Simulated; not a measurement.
# Calculated records

```
! title: Optical response of SnS
! method: DFT, PBE, plane-wave PAW, default files, scalar-relativistic, independent-particle optical response without local fields
! program: unnamed code
! settings: response mesh 4×6×6, line width 0.1 eV, cutoff 420 eV, fixed occupations
! cost: 1 run, 1.9 min in all on 8 threads of Arm Neoverse V1, shared host (the runs of this entry)
! notes: Excitons and phonon-assisted transitions are missing, and so are local fields; PBE gaps are as a rule too small, which pulls the onset down and ε∞ up. Distinct maxima of Im ε, read by a parabola through the highest points, lie at 2.11 eV (23) and 3.72 eV (22) for E ∥ x. Spin-orbit coupling is left out although heavy atoms are present.
! electronic dielectric constant ε∞, mean over x, y and z (by symmetry where fewer were run) (independent particles): 16.1
! absorption onset, first axis (α over 10⁴ cm⁻¹, or the direct gap if that lies higher): 1.28 eV
! main peak of Im epsilon, first axis: 2.11 eV
! centre of weight of the strongest loss peak in the window, first axis: 16.6 eV
! photocurrent from vertical transitions in a film 500 nm thick on a perfect mirror (two passes), AM1.5G, no front reflection, all carriers collected: 46.7 mA/cm²
CELL_PARAMETERS angstrom
11.20000 0.00000 0.00000
0.00000 3.98700 0.00000
0.00000 0.00000 4.33400
ATOMIC_POSITIONS crystal
Sn 0.88060 0.75000 0.88020
Sn 0.61940 0.25000 0.38020
Sn 0.38060 0.75000 0.61980
Sn 0.11940 0.25000 0.11980
S 0.14920 0.75000 0.52070
S 0.35080 0.25000 0.02070
S 0.64920 0.75000 0.97930
S 0.85080 0.25000 0.47930
```

[Logs are printed without paths, hosts, clocks, repeated set-up lines and the standing remarks that a program may print on its own settings, such as how far it seeks lower states.]

[Hosts, paths, dates, database ids (printed as entryN), source tags and the programs' standing remarks are cut or masked in the printed files.]
